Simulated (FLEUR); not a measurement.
# MnPt: a ladder in the smearing

Two starts of MnPt are run at each rung of the smearing. Which rung is enough?

Program: FLEUR MaX-R8.1. Level of theory: PBE; all-electron FLAPW, Dirac cores, scalar-relativistic bands. Results are calculated unless marked as measured.

### Step 1. Starting point

Symmetry: P4/mmm, No. 123, tetragonal system. The conventional cell has a = 2.830 Å, b = 2.830 Å, c = 3.660 Å, α = 90.00°, β = 90.00°, γ = 90.00°. Nearest to Mn lie 8 Pt at 2.71 Å and 4 Mn at 2.83 Å. Nearest to Pt lie 8 Mn at 2.71 Å and 4 Pt at 2.83 Å. Farther neighbours are not listed.

Coordinates:

```cif
data_structure
_symmetry_space_group_name_H-M 'P4/mmm'
_symmetry_Int_Tables_number 123
_cell_length_a 2.8300
_cell_length_b 2.8300
_cell_length_c 3.6600
_cell_angle_alpha 90.000
_cell_angle_beta 90.000
_cell_angle_gamma 90.000
_cell_volume 29.31
loop_
_atom_site_label
_atom_site_type_symbol
_atom_site_symmetry_multiplicity
_atom_site_Wyckoff_symbol
_atom_site_fract_x
_atom_site_fract_y
_atom_site_fract_z
_atom_site_occupancy
Mn1 Mn 1 a 0.00000 0.00000 0.00000 1
Pt1 Pt 1 d 0.50000 0.50000 0.50000 1
```

### Step 2. Rung 1 (width 0.5 eV), start ferro +

A wide smearing converges easily but acts like a high temperature on the moments; each rung narrows it.

inpgen writes inp.xml from crystal.txt; cutoffs, mixing, functional, smearing and local orbitals are then set in the file. The k list default-1 (kpts.xml, not shown) is a Γ-centred 10×10×10 mesh; where the ranks do not divide the number of points, some are split in two of half the weight.

Input file inp.xml:

```
<?xml version="1.0" encoding="UTF-8" standalone="no"?>
<fleurInput fleurInputVersion="0.39">
   <comment>
      MnPt
   </comment>
   <calculationSetup>
      <cutoffs Kmax="3.6" Gmax="10.8" GmaxXC="10.8" numbands="0"/>
      <scfLoop itmax="90" minDistance="0.00002" maxIterBroyd="15" imix="Anderson" alpha="0.05" precondParam="0.0" spinf="2.0" sdNocoIR="T"/>
      <coreElectrons ctail="T" frcor="F" kcrel="0" coretail_lmax="0"/>
      <xcFunctional name="pbe" relativisticCorrections="F"/>
      <magnetism jspins="2"/>
      <soc l_soc="F" theta="0.0" phi="0.0" spav="F"/>
      <expertModes spex="0" secvar="F"/>
      <geometryOptimization l_f="F" forcealpha="1.0" forcemix="BFGS" epsdisp="0.00001" epsforce="0.00001"/>
      <ldaU l_linMix="F" mixParam="0.05" spinf="1.0"/>
   </calculationSetup>
   <cell>
      <bzIntegration valenceElectrons="31.0" mode="hist" fermiSmearingEnergy="0.01837466">
         <kPointListSelection listName="default-1"/>
         <xi:include xmlns:xi="http://www.w3.org/2001/XInclude" href="kpts.xml"> </xi:include>
      </bzIntegration>
      <xi:include xmlns:xi="http://www.w3.org/2001/XInclude" href="sym.xml"> </xi:include>
      <bulkLattice scale="1.0">
         <bravaisMatrix>
            <row-1>    5.3479249326179996     0.0000000000000000     0.0000000000000000</row-1>
            <row-2>    0.0000000000000000     5.3479249326179996     0.0000000000000000</row-2>
            <row-3>    0.0000000000000000     0.0000000000000000     6.9163976160359999</row-3>
         </bravaisMatrix>
      </bulkLattice>
   </cell>
   <atomSpecies>
      <species name="Manganese 3.500" element="Mn" atomicNumber="25">
         <mtSphere radius="2.5" gridPoints="827" logIncrement="0.015"/>
         <atomicCutoffs lmax="10" lnonsphr="8"/>
         <electronConfig flipSpins="F">
            <coreConfig>(1s1/2) (2s1/2) (2p1/2) (2p3/2)</coreConfig>
            <valenceConfig>(3s1/2) (3p1/2) (3p3/2) (4s1/2) (3d3/2) (3d5/2)</valenceConfig>
            <stateOccupation state="(3d3/2)" spinUp="1.25" spinDown="0.75"/>
            <stateOccupation state="(3d5/2)" spinUp="3.0" spinDown="0.0"/>
         </electronConfig>
         <energyParameters s="4" p="4" d="3" f="4"/>
         <lo type="SCLO" l="0" n="3" eDeriv="0"/>
         <lo type="SCLO" l="1" n="3" eDeriv="0"/>
      </species>
      <species name="Platinum (Pt)" element="Pt" atomicNumber="78">
         <mtSphere radius="2.5" gridPoints="827" logIncrement="0.016"/>
         <atomicCutoffs lmax="10" lnonsphr="8"/>
         <electronConfig flipSpins="F">
            <coreConfig>(1s1/2) (2s1/2) (2p1/2) (2p3/2) (3s1/2) (3p1/2) (3p3/2) (4s1/2) (3d3/2) (3d5/2) (4p1/2) (4p3/2) (5s1/2) (4d3/2) (4d5/2) (4f5/2) (4f7/2)</coreConfig>
            <valenceConfig>(5p1/2) (5p3/2) (6s1/2) (5d3/2) (5d5/2)</valenceConfig>
            <stateOccupation state="(6s1/2)" spinUp="0.500000" spinDown="0.500000"/>
            <stateOccupation state="(5d3/2)" spinUp="1.800000" spinDown="1.800000"/>
            <stateOccupation state="(5d5/2)" spinUp="2.700000" spinDown="2.700000"/>
         </electronConfig>
         <energyParameters s="6" p="6" d="5" f="5"/>
         <lo type="SCLO" l="1" n="5" eDeriv="0"/>
      </species>
   </atomSpecies>
   <atomGroups>
      <atomGroup species="Manganese 3.500">
         <relPos label="                   1">.0000000000 .0000000000 .0000000000</relPos>
         <force calculate="T" relaxXYZ="TTT"/>
      </atomGroup>
      <atomGroup species="Platinum (Pt)">
         <relPos label="                   2">1.000/2.000 1.000/2.000 1.000/2.000</relPos>
         <force calculate="T" relaxXYZ="TTT"/>
      </atomGroup>
   </atomGroups>
   <output dos="F" band="F" slice="F">
      <bandDOS minEnergy="-.5*Htr" maxEnergy="0.5*Htr" sigma="0.015" storeEVData="T"/>
      <plotting iplot="0" polar="F">
         <plot TwoD="T" vec1="  1.0  0.0  0.0" vec2="  0.0  1.0  0.0" vec3="  0.0  0.0  1.0" zero="  0.0  0.0  0.0" file="plot"/>
      </plotting>
      <moessbauerParams electricFieldGradient="F" isomerShift="F" coreHyperfine="F" valenceHyperfine="F"/>
   </output>
</fleurInput>
```

Input file crystal.txt:

```
MnPt
&input film=F cartesian=F /
2.83000000000  0.00000000000  0.00000000000
0.00000000000  2.83000000000  0.00000000000
0.00000000000  0.00000000000  3.66000000000
1.8897261246
1.0 1.0 1.0

2
25 0.00000000000  0.00000000000  0.00000000000 : 3.500
78 0.50000000000  0.50000000000  0.50000000000

&kpt div1=10 div2=10 div3=10 gamma=T /
```

Command:

```sh
$ OMP_NUM_THREADS=1 inpgen -f crystal.txt > inpgen.log  # inp.xml is then edited as shown
$ OMP_NUM_THREADS=1 mpirun -n 2 fleur_MPI > fleur.log
```

Output:

```text
Welcome to FLEUR        (www.flapw.de)
      MaX-Release 8.1          (www.max-centre.eu)

 ========== k-point set info ==========
 Selected k-point list: default-1
 k-point list type: mesh
 10 x 10 x 10
 Number of k points: 126

 ------------Calculation Setup---------------------------
 Number of MPI-tasks      :            2
 Number of PE/node        :            2
 Number of OMP-threads    :            1
 k-points in parallel     :            2
 pe's per k-point         :            1
 No of k-point loops      :           63
 Eigenvalue solver        :       lapack
 Number of basis functions:          180
 Approximate size of matrices (H+S) per k-point:         0.000 GB
 --------------------------------------------------------
 Iteration:     1   Distance:      30.61099366 me/bohr^3
 Iteration:     2   Distance:      16.56812553 me/bohr^3
 Iteration:     3   Distance:      10.99129830 me/bohr^3
 Iteration:     4   Distance:       7.12316709 me/bohr^3
 Iteration:     5   Distance:       4.12068837 me/bohr^3
 Iteration:     6   Distance:       3.04695769 me/bohr^3
 Iteration:     7   Distance:       1.41418617 me/bohr^3
 Iteration:     8   Distance:       1.29158138 me/bohr^3
 Iteration:     9   Distance:       1.19161473 me/bohr^3
 Iteration:    10   Distance:       0.59918187 me/bohr^3
[... 13 iterations left out ...]
 Iteration:    24   Distance:       0.00159099 me/bohr^3
 Iteration:    25   Distance:       0.00130307 me/bohr^3
 Iteration:    26   Distance:       0.00033800 me/bohr^3
 Iteration:    27   Distance:       0.00008484 me/bohr^3
 Iteration:    28   Distance:       0.00008819 me/bohr^3
 Iteration:    29   Distance:       0.00003511 me/bohr^3
 Iteration:    30   Distance:       0.00003418 me/bohr^3
 Iteration:    31   Distance:       0.00003027 me/bohr^3
 Iteration:    32   Distance:       0.00002019 me/bohr^3
 Iteration:    33   Distance:       0.00001027 me/bohr^3

 ********************************************************************
 Run finished successfully
 Stop message:
   all done
 ********************************************************************

--- out.xml (last complete iteration) ---
<iteration numberForCurrentRun="   33" overallNumber="   33">
         [... left out ...]
         <bandgap value="0.0015473787" units="eV"/>
         <sumValenceSingleParticleEnergies value="-17.4697852367" units="Htr"/>
         <FermiEnergy value="0.4051034838" units="Htr"/>
         <valenceDensity>
            <mtCharges spin="1">
               <mtCharge atomType="1" total="8.4466411" s="1.2091464" p="3.2240629" d="3.9800524" f="0.0247679"/>
               <mtCharge atomType="2" total="7.3399031" s="0.2645276" p="3.1806369" d="3.8650949" f="0.0230729"/>
            </mtCharges>
            <mtCharges spin="2">
               <mtCharge atomType="1" total="5.6445221" s="1.1926645" p="3.2086148" d="1.2126867" f="0.0226362"/>
               <mtCharge atomType="2" total="7.1982215" s="0.2865488" p="3.1965124" d="3.6945370" f="0.0164364"/>
            </mtCharges>
            <spinDependentCharge spin="1" total="16.9810019" interstitial="1.1944578" mtSpheres="15.7865442"/>
            <spinDependentCharge spin="2" total="14.0189981" interstitial="1.1762544" mtSpheres="12.8427437"/>
            <totalCharge value="31.0000000000"/>
         </valenceDensity>
         [... left out ...]
         <magneticMomentsInMTSpheres units="muBohr">
            <globalMagMoment atomType="1" vec="0.00000   0.00000   2.80212"/>
            <localMagMoment atomType="1" vec="0.00000   0.00000   2.80212"/>
            <globalMagMoment atomType="2" vec="0.00000   0.00000   0.14168"/>
            <localMagMoment atomType="2" vec="0.00000   0.00000   0.14168"/>
         </magneticMomentsInMTSpheres>
         [... left out ...]
         <totalEnergy value="   -19605.3668341589" units="Htr">
            <sumOfEigenvalues value="   -12000.2357251142">
               <coreElectrons value="-11982.7659398774"/>
               <valenceElectrons value="-17.4697852367"/>
            </sumOfEigenvalues>
            <densityCoulombPotentialIntegral value="-33748.6788319227"/>
            <densityEffectivePotentialIntegral value="-34284.1570954794"/>
            <chargeDenXCDenIntegral value="-409.6227041780"/>
            <FockExchangeEnergyValence value="0.0000000000"/>
            <FockExchangeEnergyCore value="0.0000000000"/>
         [... left out ...]
            <tkbTimesEntropy value="0.0702252806"/>
            <freeEnergy value="-19605.4370594395"/>
            <extrapolationTo0K value="-19605.4019467992"/>
         </totalEnergy>
         <densityConvergence units="me/bohr^3">
            <chargeDensity spin="1" distance="0.0000079025"/>
            <chargeDensity spin="2" distance="0.0000051568"/>
            <overallChargeDensity distance="0.0000085204"/>
            <spinDensity distance="0.0000102707"/>
         </densityConvergence>
      </iteration>
```

Run time: 76 s. Hardware: 2 MPI ranks of Arm Neoverse V2, shared host; peak memory 0.18 GiB; 2.5 min of CPU time.

Numbers from this step:

- free energy: -533491.1203 eV
- program's band gap on this mesh (in a metal only a level spacing): 0.001547 eV
- magnetization: 2.962 μB
- final state: ferromagnetic
- largest moment: 2.802 μB

After 33 cycles the largest moment stands at 2.80 μB.

### Step 3. Rung 1 (width 0.5 eV), start antiferro q=(1/2,1/2,0) +-

The second start gives the energy difference between the two end states, the quantity that is followed up the ladder. Its q is in fractions of the primitive cell's reciprocal vectors.

The k list default-1 (kpts.xml, not shown) is a Γ-centred 5×10×10 mesh.

inp.xml, as its differences from that of step 2:

```diff
@@ -17,3 +17,3 @@
    <cell>
-      <bzIntegration valenceElectrons="31.0" mode="hist" fermiSmearingEnergy="0.01837466">
+      <bzIntegration valenceElectrons="62.0" mode="hist" fermiSmearingEnergy="0.01837466">
          <kPointListSelection listName="default-1"/>
@@ -24,4 +24,4 @@
          <bravaisMatrix>
-            <row-1>    5.3479249326179996     0.0000000000000000     0.0000000000000000</row-1>
-            <row-2>    0.0000000000000000     5.3479249326179996     0.0000000000000000</row-2>
+            <row-1>   10.6958498652359992     0.0000000000000000     0.0000000000000000</row-1>
+            <row-2>    5.3479249326179996     5.3479249326179996     0.0000000000000000</row-2>
             <row-3>    0.0000000000000000     0.0000000000000000     6.9163976160359999</row-3>
@@ -39,2 +39,15 @@
             <stateOccupation state="(3d5/2)" spinUp="3.0" spinDown="0.0"/>
+         </electronConfig>
+         <energyParameters s="4" p="4" d="3" f="4"/>
+         <lo type="SCLO" l="0" n="3" eDeriv="0"/>
+         <lo type="SCLO" l="1" n="3" eDeriv="0"/>
+      </species>
+      <species name="Manganese -3.500" element="Mn" atomicNumber="25">
+         <mtSphere radius="2.5" gridPoints="827" logIncrement="0.015"/>
+         <atomicCutoffs lmax="10" lnonsphr="8"/>
+         <electronConfig flipSpins="F">
+            <coreConfig>(1s1/2) (2s1/2) (2p1/2) (2p3/2)</coreConfig>
+            <valenceConfig>(3s1/2) (3p1/2) (3p3/2) (4s1/2) (3d3/2) (3d5/2)</valenceConfig>
+            <stateOccupation state="(3d3/2)" spinUp="0.75" spinDown="1.25"/>
+            <stateOccupation state="(3d5/2)" spinUp="0.0" spinDown="3.0"/>
          </electronConfig>
@@ -63,4 +76,9 @@
       </atomGroup>
+      <atomGroup species="Manganese -3.500">
+         <relPos label="                   2">1.000/2.000 .0000000000 .0000000000</relPos>
+         <force calculate="T" relaxXYZ="TTT"/>
+      </atomGroup>
       <atomGroup species="Platinum (Pt)">
-         <relPos label="                   2">1.000/2.000 1.000/2.000 1.000/2.000</relPos>
+         <relPos label="                   3">.0000000000 1.000/2.000 1.000/2.000</relPos>
+         <relPos label="                   4">1.000/2.000 1.000/2.000 1.000/2.000</relPos>
          <force calculate="T" relaxXYZ="TTT"/>
```

Input file crystal.txt:

```
MnPt
&input film=F cartesian=F /
5.66000000000  0.00000000000  0.00000000000
2.83000000000  2.83000000000  0.00000000000
0.00000000000  0.00000000000  3.66000000000
1.8897261246
1.0 1.0 1.0

4
25 0.00000000000  0.00000000000  0.00000000000 : 3.500
25 0.50000000000  0.00000000000  0.00000000000 : -3.500
78 0.00000000000  0.50000000000  0.50000000000
78 0.50000000000  0.50000000000  0.50000000000

&kpt div1=5 div2=10 div3=10 gamma=T /
```

Output:

```text
[banner, memory and clock lines left out]
Welcome to FLEUR        (www.flapw.de)
      MaX-Release 8.1          (www.max-centre.eu)

 ========== k-point set info ==========
 Selected k-point list: default-1
 k-point list type: mesh
 5 x 10 x 10
 Number of k points: 108

 [... set-up left out ...]
 Iteration:     1   Distance:      29.30373918 me/bohr^3
 Iteration:     2   Distance:      16.21703295 me/bohr^3
 Iteration:     3   Distance:      11.06920420 me/bohr^3
 Iteration:     4   Distance:       7.06360729 me/bohr^3
 Iteration:     5   Distance:       4.05573883 me/bohr^3
 Iteration:     6   Distance:       2.71534850 me/bohr^3
 Iteration:     7   Distance:       1.33836098 me/bohr^3
 Iteration:     8   Distance:       0.87784646 me/bohr^3
[... lines left out ...]
 Iteration:    20   Distance:       0.00072466 me/bohr^3
 Iteration:    21   Distance:       0.00059936 me/bohr^3
 Iteration:    22   Distance:       0.00031044 me/bohr^3
 Iteration:    23   Distance:       0.00021277 me/bohr^3
 Iteration:    24   Distance:       0.00005772 me/bohr^3
 Iteration:    25   Distance:       0.00001351 me/bohr^3

 ********************************************************************
 Run finished successfully
 Stop message:
   all done
 ********************************************************************

--- out.xml (last complete iteration) ---
<iteration numberForCurrentRun="   25" overallNumber="   25">
         [... left out ...]
         <bandgap value="0.0000000001" units="eV"/>
         <sumValenceSingleParticleEnergies value="-35.0037545562" units="Htr"/>
         <FermiEnergy value="0.4079912378" units="Htr"/>
         [... left out ...]
         <magneticMomentsInMTSpheres units="muBohr">
            <globalMagMoment atomType="1" vec="0.00000   0.00000   3.06523"/>
            <globalMagMoment atomType="2" vec="0.00000   0.00000  -3.06523"/>
            <globalMagMoment atomType="3" vec="0.00000   0.00000   0.00000"/>
         </magneticMomentsInMTSpheres>
         [... left out ...]
         <totalEnergy value="   -39210.7622045524" units="Htr">
            <sumOfEigenvalues value="   -24000.3314104351">
               <coreElectrons value="-23965.3276558790"/>
               <valenceElectrons value="-35.0037545562"/>
            </sumOfEigenvalues>
         [... left out ...]
            <freeEnergy value="-39210.8828842351"/>
            <extrapolationTo0K value="-39210.8225443938"/>
         </totalEnergy>
         <densityConvergence units="me/bohr^3">
            <chargeDensity spin="1" distance="0.0000094298"/>
            <chargeDensity spin="2" distance="0.0000094302"/>
            <overallChargeDensity distance="0.0000135130"/>
            <spinDensity distance="0.0000131567"/>
         </densityConvergence>
      </iteration>
```

Wall time 4.2 min (2 MPI ranks); peak memory 0.23 GiB; 8.5 min of CPU time.

Spin moment in the muffin-tin sphere by atom:

```csv
atom,spin moment in the muffin-tin sphere (μB)
Mn1,3.07
Mn2,-3.07
Pt3,0.00
Pt4,0.00
```

Numbers from this step:

```
free energy                                                       : -1066982.4792 eV
program's band gap on this mesh (in a metal only a level spacing) : 1.00e-10 eV
magnetization                                                     : 0 μB
final state                                                       : antiferromagnetic
```

This start lies -119.3 meV a seeded atom from the first; its largest moment is 3.07 μB.

[end of part 1 of 4]

[Logs and program files are shortened in this print: banners, set-up blocks, solver, clock and traceback lines can be left out without a mark of their own.]

[Logs are printed without paths, hosts, clocks, repeated set-up lines and the standing remarks that a program may print on its own settings, such as how far it seeks lower states.]

[Hosts, paths, dates, database ids (printed as entryN), source tags and the programs' standing remarks are cut or masked in the printed files.]

[Where a cell is said to come from a database of computed structures, the database is the Materials Project.]
